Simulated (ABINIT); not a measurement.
An input for ABINIT 10.8.3.22 (patched build) (CsCaH3 (Pm-3m)):

```
acell 3*1.0 Angstrom
rprim 
  4.621186000000 0.000000000000 0.000000000000
  0.000000000000 4.621186000000 0.000000000000
  0.000000000000 0.000000000000 4.621186000000
ntypat 3
znucl 55 20 1
natom 5
typat 1 2 3 3 3
xred 
  0.000000000000 0.000000000000 0.000000000000
  0.500000000000 0.500000000000 0.500000000000
  0.500000000000 0.000000000000 0.500000000000
  0.000000000000 0.500000000000 0.500000000000
  0.500000000000 0.500000000000 0.000000000000
pp_dirpath "pseudos"
pseudos "Cs.upf, Ca.upf, H.upf"
ecut 31
ngkpt 2 2 2
nshiftk 1
shiftk 0 0 0
kptopt 1
chksymbreak 0
istwfk *1
occopt 1
irdwfk 1
optdriver 3
nband 115
ecuteps 5
inclvkb 2
awtr 1
symchi 1
gwcalctyp 1
nfreqre 0
nfreqim 14
gwrpacorr 1
indata_prefix "in"
outdata_prefix "out"
tmpdata_prefix "tmp"
```

```sh
abinit run.abi > log
```

Question: Estimate wall time and host memory on 1 MPI rank of Arm Neoverse V2, shared host.

It took 57 s; on shared hardware allow 29 s to 1.9 min. Peak host memory was 0.42 GiB.

[Paths, hosts, dates, memory and timing lines, banners, echoed tables and standing remarks are left out of the program output.]

[Logs are printed without paths, hosts, clocks, repeated set-up lines and the standing remarks that a program may print on its own settings, such as how far it seeks lower states.]

[Runs of the session that timed out or met a known fault of the program may be left out.]

[Hosts, paths, dates, database ids (printed as entryN), source tags and the programs' standing remarks are cut or masked in the printed files.]

[G0W0 gaps are taken among the corrected bands and points alone; a level outside them can change the order at an edge.]

[Where the unnamed code stands beside ABINIT at settings called matched, ABINIT's density can come from a denser mesh and the files from another edition; pairs whose starting gaps differed by over 0.03 eV were left out, so agreement reads better than it is.]
